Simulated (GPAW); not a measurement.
## How the form of the self-energy moves the gap of BaTe (Fm-3m)

Aim: compare treatments of exchange, screening and correlation for the gap of BaTe (Fm-3m).

Method: PBE and many-body steps on it, plane waves, in GPAW 26.7.0.

Report form: the programs' logs are mostly left out.

The database entry behind the starting cell differs from later determinations by our own check (about 0.2 % short), so it need not match the best structure at ambient conditions.

## 1. Set-up

It takes space group Fm-3m (No. 225, cubic). The conventional cell has a = 6.986 Å, b = 6.986 Å, c = 6.986 Å, α = 90.00°, β = 90.00°, γ = 90.00°. Nearest to Ba lie 6 Te at 3.49 Å. Te has 6 Ba at 3.49 Å nearest. Farther neighbours and most contacts between anions are not listed.

As a file:

```xyz
2
Lattice="0.0000 3.4930 3.4930 3.4930 0.0000 3.4930 3.4930 3.4930 0.0000" Properties=species:S:1:pos:R:3 pbc="T T T"
Ba    0.0000    0.0000    0.0000
Te    3.4930    3.4930    3.4930
```

The cell and positions come from the Crystallography Open Database and are kept as given unless a step says otherwise. Spin-orbit coupling is left out unless a step names it.

## 2. Empty states on the mesh, 4×4×4 mesh, 148 bands

This step: GPAW 26.7.0; DFT, PBE, plane waves, PAW.

The sums over transitions need many empty states on a uniform mesh; this step solves for them.

The input, run.py:

```python
import json
import numpy as np
from gpaw.mpi import world
from gpaw import GPAW

calc = GPAW('gs.gpw').fixed_density(kpts={'size': (4, 4, 4), 'gamma': True},
    parallel={'domain': 1, 'band': 1},
    txt='nscf.txt')
calc.diagonalize_full_hamiltonian(nbands=148)
calc.write('full.gpw', mode='all')
res = {}
kpts = calc.get_ibz_k_points()
res['kpts'] = kpts
res['eigenvalues'] = [calc.get_eigenvalues(kpt=k) for k in range(len(kpts))]
res['n_electrons'] = calc.get_number_of_electrons()

if world.rank == 0:
    with open('result.json', 'w') as f:
        json.dump(res, f, default=lambda x: x.tolist())
```

Started as:

```bash
mpirun -n 4 gpaw python run.py
```

Elapsed: 16 s, on 4 MPI ranks of Arm Neoverse V1, shared host; peak memory 1.7 GiB; 65 s of CPU time.

Numbers from this step:

```yaml
gap: 1.529 eV
k_of_the_valence_top: 0, 0, 0
k_of_the_conduction_bottom: 0.5, 0.5, 0
least_direct_gap: 1.906 eV
k_points_computed: 8
lowest_point_of_the_top_converged_band_above_the_valence_top: 71.6964 eV
```

On this mesh the gap is 1.529 eV.

## 3. G0W0, Godby-Needs plasmon pole

Now the one-shot GW correction: screening in the RPA, then the self-energy of the levels asked for.

This step: G0W0 with a vertex from the rALDA kernel on PBE, plane waves, PAW.

The input, run.py:

```python
import json
import numpy as np
from gpaw.mpi import world
from gpaw.response.g0w0 import G0W0

gw = G0W0('full.gpw',
    filename='gw',
    kpts=[0, 5],
    bands=(6, 10),
    ecut=80,
    nbands=138,
    integrate_gamma='WS',
    ppa=True,
    xc='rALDA',
    fxc_mode=None,
    fxc_modes=['GWP', 'GWS', 'GWG'],
    do_GW_too=True)
gw.calculate()
res = {mode: {k: v for k, v in r.items() if k != 'sigma_eskwn'}
       for mode, r in gw.all_results.items()}

if world.rank == 0:
    with open('result.json', 'w') as f:
        json.dump(res, f, default=lambda x: x.tolist())
```

Started as:

```bash
mpirun -n 4 gpaw python run.py
```

Run time: 2.6 min. Hardware: 4 MPI ranks; peak memory 3.5 GiB.

Numbers from this step:

```yaml
gap_with_the_vertex_in_the_polarisability: 2.298 eV
gap_with_the_vertex_in_the_self_energy: 2.577 eV
gap_with_the_vertex_in_both: 2.481 eV
g0w0_gap_on_the_points_computed: 2.404 eV
least_direct_g0w0_gap_on_the_computed_points: 2.843 eV
z_at_the_valence_top: 0.7993
z_at_the_conduction_bottom: 0.8170
starting_gap_on_the_mesh: 1.529 eV
k_of_the_valence_top: 0, 0, 0
k_of_the_conduction_bottom: 0.5, 0.5, 0
```

The gap on the mesh goes from 1.53 eV to 2.40 eV, a correction of +0.88 eV.

## 4. G0W0 with rALDA vertex

run.py: that of step 3 with these lines changed.

```diff
@@ -9,4 +9,4 @@
     bands=(6, 10),
-    ecut=80,
-    nbands=138,
+    ecut=48,
+    nbands=64,
     integrate_gamma='WS',
@@ -14,5 +14,3 @@
     xc='rALDA',
-    fxc_mode=None,
-    fxc_modes=['GWP', 'GWS', 'GWG'],
-    do_GW_too=True)
+    fxc_mode='GWG')
 gw.calculate()
```

Started as:

```bash
mpirun -n 4 gpaw python run.py
```

Run time: 40 s. Hardware: 4 MPI ranks; peak memory 2.3 GiB.

This step gave:

```
quasiparticle gap on the points computed              : 2.384 eV
least direct quasiparticle gap on the computed points : 2.823 eV
Z at the valence top                                  : 0.8083
Z at the conduction bottom                            : 0.8308
starting gap on the mesh                              : 1.529 eV
k of the valence top                                  : 0, 0, 0
k of the conduction bottom                            : 0.5, 0.5, 0
```

Against G0W0 in GPAW (4×4×4 mesh, 138 bands, screening to 80 eV, Godby-Needs plasmon pole), the gap moves by −0.021 eV.

## 5. Side by side

Times are wall times on 4 MPI ranks of Arm Neoverse V1, shared host, good to a factor of about two.

```
                           run   mesh  bands  screening cutoff (eV)  DFT gap (eV)  gap on the mesh (eV)  direct (eV)     time
G0W0, Godby-Needs plasmon pole  4×4×4    138                     80         1.529                 2.404        2.843  2.6 min
        G0W0 with rALDA vertex  4×4×4     64                     48         1.529                 2.384        2.823     40 s
```

## 6. Results

```
G0W0, Godby-Needs plasmon pole : 2.404 eV
G0W0 with rALDA vertex         : 2.384 eV
known limits                   : not at the basis limit; no spin-orbit coupling
```

**Reading.** G0W0 with rALDA vertex: −0.021 eV against G0W0, Godby-Needs plasmon pole, at other bands or cutoff, so not like for like. With the rALDA kernel as a vertex the gap is 2.30 eV (in the polarisability), 2.58 eV (in the self-energy) and 2.48 eV (in both), against 2.40 eV without. Bands and cutoff are finite, so the gap is not at the basis limit. The miss can reach some tenths of an eV and take either sign; the mesh is an error of its own. These stock PAW sets were not made for GW; the filled d or f shell of Te lies in the frozen core, which bears on start and correction. In the G0W0 runs levels were corrected at 2 k points alone, so a gap called «on the mesh» is the least over those, and an edge elsewhere would be missed. The many-body steps are scalar-relativistic: spin-orbit coupling is not in them.

[Paths, hosts, dates, memory and timing lines, banners, echoed tables and standing remarks are left out of the program output.]

[Logs are printed without paths, hosts, clocks, repeated set-up lines and the standing remarks that a program may print on its own settings, such as how far it seeks lower states.]

[Runs of the session that timed out or met a known fault of the program may be left out.]

[Hosts, paths, dates, database ids (printed as entryN), source tags and the programs' standing remarks are cut or masked in the printed files.]
